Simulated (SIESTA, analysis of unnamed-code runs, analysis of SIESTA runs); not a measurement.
# Levels of V_O in MgO (Fm-3m), rung by rung (SIESTA), part 3 of 3

We place the charge-transition levels of V_O in MgO (Fm-3m) with atom-centred orbitals, then repeat the energies at other levels of method to see what holds. Model: a cell of 64 host atoms with 1 O taken out.

SIESTA 5.4.2; SIESTA numerical-orbital DFT, PBE, DZP basis, PseudoDojo 0.4.1 potentials converted to PSML; charged supercells in a uniform background, point-charge correction with alignment at far sites.

So far. Step 4 (Band edges): The gap at this level is 4.27 eV. Step 5 (Relaxing each charge state): Against the host's sites the lattice moves most at charge +2 (0.17 Å); the smallest move among the states is 0.02 Å.

## Step 6: Corrections and levels

A charged cell interacts with its images and the background. The point-charge term, screened by the static dielectric constant, takes that out, and the potential far from the defect is aligned with the host's. Chemical potentials: O (O2 molecule), run alike.

By state, in eV; the first energy still holds the atoms taken out or put in:

| charge | moment (μB) | energy over the host, electrons at the valence top | point-charge term | potential shift at far sites | its spread | correction |
| --- | --- | --- | --- | --- | --- | --- |
| 0 | 0 | 453.828 | 0.000 | - | - | 0.000 |
| +1 | 1 | 451.174 | 0.245 | -0.012 | 0.046 | 0.233 |
| +2 | 0 | 449.150 | 0.981 | -0.038 | 0.080 | 0.906 |

Potentials at atomic sites for charge +1, some of the atoms; distances and the model charge refer to the site on which the defect was built:

| atom | distance from that site (Å) | potential less the host's (eV) | point-charge model (eV) |
| --- | --- | --- | --- |
| Mg17 | 2.205 | -0.110 | -0.203 |
| O29 | 2.967 | -0.013 | -0.047 |
| O38 | 2.978 | -0.015 | -0.045 |
| Mg11 | 3.674 | 0.113 | 0.034 |
| Mg19 | 3.685 | 0.112 | 0.035 |
| Mg25 | 4.751 | 0.024 | 0.062 |
| Mg16 | 4.755 | 0.024 | 0.061 |
| O62 | 5.195 | 0.116 | 0.091 |
| O61 | 5.197 | 0.121 | 0.091 |
| O44 | 6.008 | -0.003 | 0.101 |
| Mg56 | 6.374 | 0.144 | 0.120 |

Over the charge states the far sites scatter by a standard deviation of up to 0.08 eV about the model once its mean shift is taken off, which is the uncertainty of the alignment.

Chemical potentials of the elements' reference phases in the same program. Formation energies (elemental references), with the Fermi level at the valence top and at the conduction bottom (gap 4.27 eV):

| charge | at valence top (eV) | at conduction bottom (eV) | correction included (eV) |
| --- | --- | --- | --- |
| +2 | 3.71 | 12.25 | 0.91 |
| +1 | 5.06 | 9.33 | 0.23 |
| 0 | 7.48 | 7.48 | 0.00 |

```
Fermi level (eV)  lowest formation energy (eV)
            0.00                          3.71
            0.39                          4.48
            0.78                          5.26
            1.16                          6.03
            1.55                          6.61
            1.94                          7.00
            2.33                          7.39
            2.72                          7.48
            3.11                          7.48
            3.49                          7.48
            3.88                          7.48
            4.27                          7.48
```

So at this level: (+2/+1) at 1.35 eV (2.02 without the correction) and (+1/0) at 2.42 eV (2.65 without the correction), in a gap of 4.27 eV.

## Step 7: SIESTA, PBE, DZP, without orbitals at the vacancy, k = ¼

Basis functions at the vacant site are taken away. Electrons trapped in a vacancy have no atom to sit on, so a basis that only follows atoms may describe them poorly.

File defect.fdf:

```
SystemName                      Mg32O31
SystemLabel                     defect
NumberOfSpecies                 2
NumberOfAtoms                   63
%block ChemicalSpeciesLabel
  1   12 Mg
  2    8 O
%endblock ChemicalSpeciesLabel
LatticeConstant                 1.0 Ang
%block LatticeVectors
     8.500000000     0.000000000     0.000000000
     0.000000000     8.500000000     0.000000000
     0.000000000     0.000000000     8.500000000
%endblock LatticeVectors
AtomicCoordinatesFormat         Fractional
%block AtomicCoordinatesAndAtomicSpecies
     0.000022941     0.000324941    -0.020085647  1
    -0.000387176     0.268423294     0.249241882  1
     0.268175412     0.000010118     0.249304941  1
[... 4 atom lines left out ...]
    -0.000084471     0.000171529     0.519225176  1
[... 8 atom lines left out ...]
     0.000129294     0.732076941     0.248778706  1
[... 16 atom lines left out ...]
     0.731643412     0.000317412     0.249801412  1
[... 28 atom lines left out ...]
     0.751428000     0.751482941     0.749304824  2
%endblock AtomicCoordinatesAndAtomicSpecies
%block kgrid.MonkhorstPack
    1   0   0  0.25
    0   1   0  0.25
    0   0   1  0.25
%endblock kgrid.MonkhorstPack
XC.Functional                   GGA
XC.Authors                      PBE
PAO.BasisSize                   DZP
PAO.EnergyShift                 0.02 Ry
Mesh.Cutoff                     300 Ry
NetCharge                       2.0
OccupationFunction              FD
ElectronicTemperature           0.01 eV
MaxSCFIterations                150
SCF.MustConverge                true
SCF.Mixer.Method                Pulay
SCF.Mixer.Weight                0.2
SCF.Mixer.History               10
SCF.DM.Tolerance                1.0e-4
SCF.H.Tolerance                 1.0e-3 eV
WriteForces                     true
Charge.Mulliken                 end
SaveRho                         true
SaveElectrostaticPotential      true
Charge.Hirshfeld                end
Charge.Voronoi                  end
```

Run with:

```
> OMP_NUM_THREADS=1 siesta defect.fdf > defect.out
```

What it wrote:

```text
Version         : 5.4.2

                           ***********************
                           *  WELCOME TO SIESTA  *
                           ***********************

[...]
reinit: Reading from file defect.fdf

reinit: -----------------------------------------------------------------------
reinit: System Name: Mg32O31
reinit: -----------------------------------------------------------------------
reinit: System Label: defect
reinit: -----------------------------------------------------------------------

initatom: Reading input for the pseudopotentials and atomic orbitals ----------
Species number:   1 Atomic number:   12 Label: Mg
Species number:   2 Atomic number:    8 Label: O

[... pseudopotential checks and orbital generation ...]

prinput: Basis input

PAO.BasisType split

%block ChemicalSpeciesLabel
    1   12 Mg                      # Species index, atomic number, species label
    2    8 O                       # Species index, atomic number, species label
%endblock ChemicalSpeciesLabel

%block PAO.Basis                 # Define Basis set
# WARNING: This information might be incomplete!
Mg                    4                    # Species label, number of l-shells
 n=2   0   1                         # n, l, Nzeta
   2.178
   1.000
 n=3   0   2                         # n, l, Nzeta
   6.484      4.932
   1.000      1.000
 n=2   1   1                         # n, l, Nzeta
   2.393
   1.000
 n=3   1   1                         # n, l, Nzeta
   6.484
   1.000
O                     2                    # Species label, number of l-shells
 n=2   0   2                         # n, l, Nzeta
   3.254      2.220
   1.000      1.000
 n=2   1   2 P   1                   # n, l, Nzeta, Polarization, NzetaPol
   3.874      2.625
   1.000      1.000
[...]
1   -0.000335   -0.011934   -0.013731
     2    0.008865    0.004732   -0.008075
     3    0.002115   -0.002336   -0.010276
[...]
62    0.007498   -0.009095    0.000354
    63   -0.008239   -0.000498   -0.004450
   Tot   -0.008778   -0.027472   -0.119728
   Max    0.029018
   Res    0.007706    sqrt( Sum f_i^2 / 3N )
   Max    0.029018    constrained
[...]
Stress tensor Voigt[x,y,z,yz,xz,xy] (kbar):      -18.88      -18.81      -19.77        1.59        1.61        1.61
(Free)E + p*V (eV/cell)   -65686.8270
Target enthalpy (eV/cell)   -65694.1689
[...]
siesta: Final energy (eV):
siesta:  Band Struct. =  -16737.222761
siesta:       Kinetic =   39073.702753
siesta:       Hartree =   18530.803474
siesta:         Exch. =   -9912.310176
siesta:         Corr. =    -599.579755
siesta:   Exch.-corr. =  -10511.889931
siesta:  Ion-electron =  -79856.544280
siesta:       Ion-ion =  -32930.240889
siesta:         Total =  -65694.168872
siesta:         Fermi =      -5.603037
[...]
siesta: Stress tensor (static) (eV/Ang**3):
siesta:    -0.011786    0.001005    0.001006
siesta:     0.001005   -0.011740    0.000989
siesta:     0.001006    0.000989   -0.012340
[...]
siesta: Cell volume =        614.125000 Ang**3
[...]
siesta: Pressure (static):
siesta:                Solid            Molecule  Units
siesta:           0.00013021          0.00012869  Ry/Bohr**3
siesta:           0.01195509          0.01181605  eV/Ang**3
siesta:          19.15415903         18.93140472  kBar
[...]
mulliken: Qtot =      504.000

Mulliken Atomic Populations:
Atom #   charge [q] valence [e]  Species
     1     0.567190    9.432810  Mg
     2     0.565380    9.434620  Mg
     3     0.565578    9.434422  Mg
[...]
5    -0.447366    6.447366  O
     6    -0.447253    6.447253  O
     7    -0.446029    6.446029  O
[...]
58     0.497172    9.502828  Mg
    59     0.482835    9.517165  Mg
[...]
62    -0.457167    6.457167  O
    63    -0.457478    6.457478  O
 Total     2.000000

[...]
Job completed
```

On the kept structures the largest force at this level is 0.07 eV/Å, so they are close to rest here too.

By state, in eV; the first energy still holds the atoms taken out or put in:

| charge | moment (μB) | energy over the host, electrons at the valence top | point-charge term | potential shift at far sites | its spread | correction |
| --- | --- | --- | --- | --- | --- | --- |
| 0 | 0 | 454.075 | 0.000 | - | - | 0.000 |
| +1 | 1 | 451.422 | 0.245 | -0.010 | 0.046 | 0.235 |
| +2 | 0 | 449.362 | 0.981 | -0.038 | 0.080 | 0.906 |

Against the first level the gap goes from 4.27 to 4.27 eV, and the level that moves most, (+2/+1), from 1.35 to 1.39 eV.

## Step 8: SIESTA, PBE, TZP, with orbitals at the vacancy, k = ¼

The basis is enlarged to TZP on the same structures. If the levels stay put, the first basis was large enough for them.

File defect.fdf:

```
SystemName                      Mg32O31
SystemLabel                     defect
NumberOfSpecies                 3
NumberOfAtoms                   64
%block ChemicalSpeciesLabel
  1   12 Mg
  2    8 O
  3   -8 O_ghost
%endblock ChemicalSpeciesLabel
LatticeConstant                 1.0 Ang
%block LatticeVectors
     8.500000000     0.000000000     0.000000000
     0.000000000     8.500000000     0.000000000
     0.000000000     0.000000000     8.500000000
%endblock LatticeVectors
AtomicCoordinatesFormat         Fractional
%block AtomicCoordinatesAndAtomicSpecies
     0.000022941     0.000324941    -0.020085647  1
    -0.000387176     0.268423294     0.249241882  1
     0.268175412     0.000010118     0.249304941  1
     0.249658235     0.250100824    -0.000437647  1
[... 4 atom lines left out ...]
    -0.000138471     0.252999176     0.749024824  1
[... 8 atom lines left out ...]
     0.252222000     0.500020235     0.249341529  1
[... 16 atom lines left out ...]
     0.750161412     0.250192235    -0.000557176  1
[... 28 atom lines left out ...]
     0.000000000     0.000000000     0.250000000  3
%endblock AtomicCoordinatesAndAtomicSpecies
%block kgrid.MonkhorstPack
    1   0   0  0.25
    0   1   0  0.25
    0   0   1  0.25
%endblock kgrid.MonkhorstPack
XC.Functional                   GGA
XC.Authors                      PBE
PAO.BasisSize                   TZP
PAO.EnergyShift                 0.02 Ry
Mesh.Cutoff                     300 Ry
NetCharge                       2.0
OccupationFunction              FD
ElectronicTemperature           0.01 eV
MaxSCFIterations                150
SCF.MustConverge                true
SCF.Mixer.Method                Pulay
SCF.Mixer.Weight                0.2
SCF.Mixer.History               10
SCF.DM.Tolerance                1.0e-4
SCF.H.Tolerance                 1.0e-3 eV
WriteForces                     true
Charge.Mulliken                 end
SaveRho                         true
SaveElectrostaticPotential      true
Charge.Hirshfeld                end
Charge.Voronoi                  end
```

What it wrote:

```text
Version         : 5.4.2

                           ***********************
                           *  WELCOME TO SIESTA  *
                           ***********************

[...]
reinit: Reading from file defect.fdf

reinit: -----------------------------------------------------------------------
reinit: System Name: Mg32O31
reinit: -----------------------------------------------------------------------
reinit: System Label: defect
reinit: -----------------------------------------------------------------------

initatom: Reading input for the pseudopotentials and atomic orbitals ----------
Species number:   1 Atomic number:   12 Label: Mg
Species number:   2 Atomic number:    8 Label: O
Species number:   3 Atomic number:   -8 Label: O_ghost (floating PAOs)

[... pseudopotential checks and orbital generation ...]

prinput: Basis input

PAO.BasisType split

%block ChemicalSpeciesLabel
    1   12 Mg                      # Species index, atomic number, species label
    2    8 O                       # Species index, atomic number, species label
    3   -8 O_ghost                 # Species index, atomic number, species label
%endblock ChemicalSpeciesLabel

%block PAO.Basis                 # Define Basis set
# WARNING: This information might be incomplete!
Mg                    4                    # Species label, number of l-shells
 n=2   0   1                         # n, l, Nzeta
   2.178
   1.000
 n=3   0   3                         # n, l, Nzeta
   6.484      4.932      5.419
   1.000      1.000      1.000
 n=2   1   1                         # n, l, Nzeta
   2.393
   1.000
 n=3   1   1                         # n, l, Nzeta
   6.484
   1.000
O                     2                    # Species label, number of l-shells
[...]
2    0.006402   -0.021798   -0.009810
     3   -0.024630   -0.004855   -0.011720
[...]
63   -0.000681    0.007223   -0.006019
    64    0.000281   -0.000858    0.001213
   Tot   -0.003438   -0.042534   -0.149685
   Max    0.030275
   Res    0.009981    sqrt( Sum f_i^2 / 3N )
   Max    0.030275    constrained
[...]
Stress tensor Voigt[x,y,z,yz,xz,xy] (kbar):      -11.12      -11.03      -12.24        1.07        1.10        1.10
(Free)E + p*V (eV/cell)   -65693.8480
Target enthalpy (eV/cell)   -65698.2421
[...]
siesta: Final energy (eV):
siesta:  Band Struct. =  -16750.547010
siesta:       Kinetic =   39042.383732
siesta:       Hartree =   18521.307337
siesta:         Exch. =   -9911.239799
siesta:         Corr. =    -599.342682
siesta:   Exch.-corr. =  -10510.582481
siesta:  Ion-electron =  -79821.109842
siesta:       Ion-ion =  -32930.240889
siesta:         Total =  -65698.242143
siesta:         Fermi =      -3.914201
[...]
siesta: Stress tensor (static) (eV/Ang**3):
siesta:    -0.006938    0.000684    0.000687
siesta:     0.000684   -0.006885    0.000666
siesta:     0.000687    0.000666   -0.007643
[...]
siesta: Cell volume =        614.125000 Ang**3
[...]
siesta: Pressure (static):
siesta:                Solid            Molecule  Units
siesta:           0.00007793          0.00007532  Ry/Bohr**3
siesta:           0.00715511          0.00691567  eV/Ang**3
siesta:          11.46374879         11.08012761  kBar
[...]
mulliken: Qtot =      504.000

Mulliken Atomic Populations:
Atom #   charge [q] valence [e]  Species
     1     0.419182    9.580818  Mg
     2     0.416871    9.583129  Mg
     3     0.417093    9.582907  Mg
[...]
5    -0.327701    6.327701  O
     6    -0.327550    6.327550  O
     7    -0.326079    6.326079  O
[...]
58     0.381156    9.618844  Mg
    59     0.376305    9.623695  Mg
[...]
62    -0.337292    6.337292  O
    63    -0.337943    6.337943  O
    64     6.036048   -0.036048  O_ghost
 Total     8.000000

[...]
Job completed
```

On the kept structures the largest force at this level is 0.03 eV/Å, so they are close to rest here too.

By state, in eV; the first energy still holds the atoms taken out or put in:

| charge | moment (μB) | energy over the host, electrons at the valence top | point-charge term | potential shift at far sites | its spread | correction |
| --- | --- | --- | --- | --- | --- | --- |
| 0 | 0 | 453.890 | 0.000 | - | - | 0.000 |
| +1 | 1 | 451.243 | 0.245 | -0.012 | 0.046 | 0.233 |
| +2 | 0 | 449.243 | 0.981 | -0.038 | 0.080 | 0.905 |

Against the first level the gap goes from 4.27 to 4.26 eV, and the level that moves most, (+2/+1), from 1.35 to 1.33 eV.

## Step 9: Side by side

Gap and levels in eV, each above its own valence top:

| level of method | gap | (+2/+1) | (+1/0) | runs |
| --- | --- | --- | --- | --- |
| SIESTA, PBE, DZP, with orbitals at the vacancy, k = ¼ | 4.27 | 1.35 | 2.42 | relaxations |
| SIESTA, PBE, DZP, without orbitals at the vacancy, k = ¼ | 4.27 | 1.39 | 2.42 | single points |
| SIESTA, PBE, TZP, with orbitals at the vacancy, k = ¼ | 4.26 | 1.33 | 2.41 | single points |

## Step 10: Outcome

| Item | Value |
| --- | --- |
| gap of the host (SIESTA, PBE) | 4.27 eV |
| largest shift of a level that keeps clear of the band edges, SIESTA, PBE, DZP, without orbitals at the vacancy, k = ¼ | 0.04 eV |
| largest shift of a level that keeps clear of the band edges, SIESTA, PBE, TZP, with orbitals at the vacancy, k = ¼ | 0.02 eV |
| level (plus 2/plus 1), SIESTA, PBE, DZP, with orbitals at the vacancy, k = ¼ | 1.35 eV above the valence top |
| level (plus 1/0), SIESTA, PBE, DZP, with orbitals at the vacancy, k = ¼ | 2.42 eV above the valence top |

**Reading.** At the level trusted most (SIESTA, PBE, DZP, with orbitals at the vacancy, k = ¼) the charge changes at 1.35 eV (+2/+1) and 2.42 eV (+1/0) above the valence top, in a gap of 4.27 eV. Going to PBE, DZP, without orbitals at the vacancy, k = ¼ moves the levels that keep clear of the band edges by at most 0.04 eV. Going to PBE, TZP, with orbitals at the vacancy, k = ¼ moves the levels that keep clear of the band edges by at most 0.02 eV. Of the charges placed (0, +1 and +2), the lowest changes at 1.35 eV (+2/+1) and 2.42 eV (+1/0) above the valence top, in a gap of 4.27 eV. Only the charges 0, +1 and +2 were placed; others may be stable too. With an energy shift of 0.02 Ry the orbitals are short, and the error of so confined a basis cancels only in part between crystal, metal and molecule, so SIESTA's formation energies here are rough. Limits: one k-point off the zone centre stands for the whole zone; the images are only 8.5 Å apart; PBE makes the gap too small and tends to spread out bound carriers; where a gas molecule sets a chemical potential or the host's formation energy, its binding is uncorrected.

Computed beside measured:

```
                 quantity  measured  PBE PseudoDojo, SIESTA
band gap (least gap) (eV)      7.83         4.26 (-3.57 eV)
```

Measured values from arxiv:0908.1581 (2009).

Verdict: The band gap is off by -3.57 eV: a clear miss. Local and semilocal functionals usually give gaps below the measured ones. Zero-point and thermal motion shift the measured gap.

[Logs are printed without paths, hosts, clocks, repeated set-up lines and the standing remarks that a program may print on its own settings, such as how far it seeks lower states.]

[Hosts, paths, dates, database ids (printed as entryN), source tags and the programs' standing remarks are cut or masked in the printed files.]

[For some hosts the program warned that the k-mesh of the response run may be too coarse for force constants and the static dielectric constant; such warnings are not shown here.]

[Charge tables in the logs are Mulliken or Hirshfeld populations, whose sizes and signs can differ; where basis functions stand at a vacancy, SIESTA counts their charge against the missing atom's valence.]

[In relaxation paths of CP2K, step 0 can be the structure after the first move, since the trajectory file begins there, and the last row can be the final structure solved once more.]
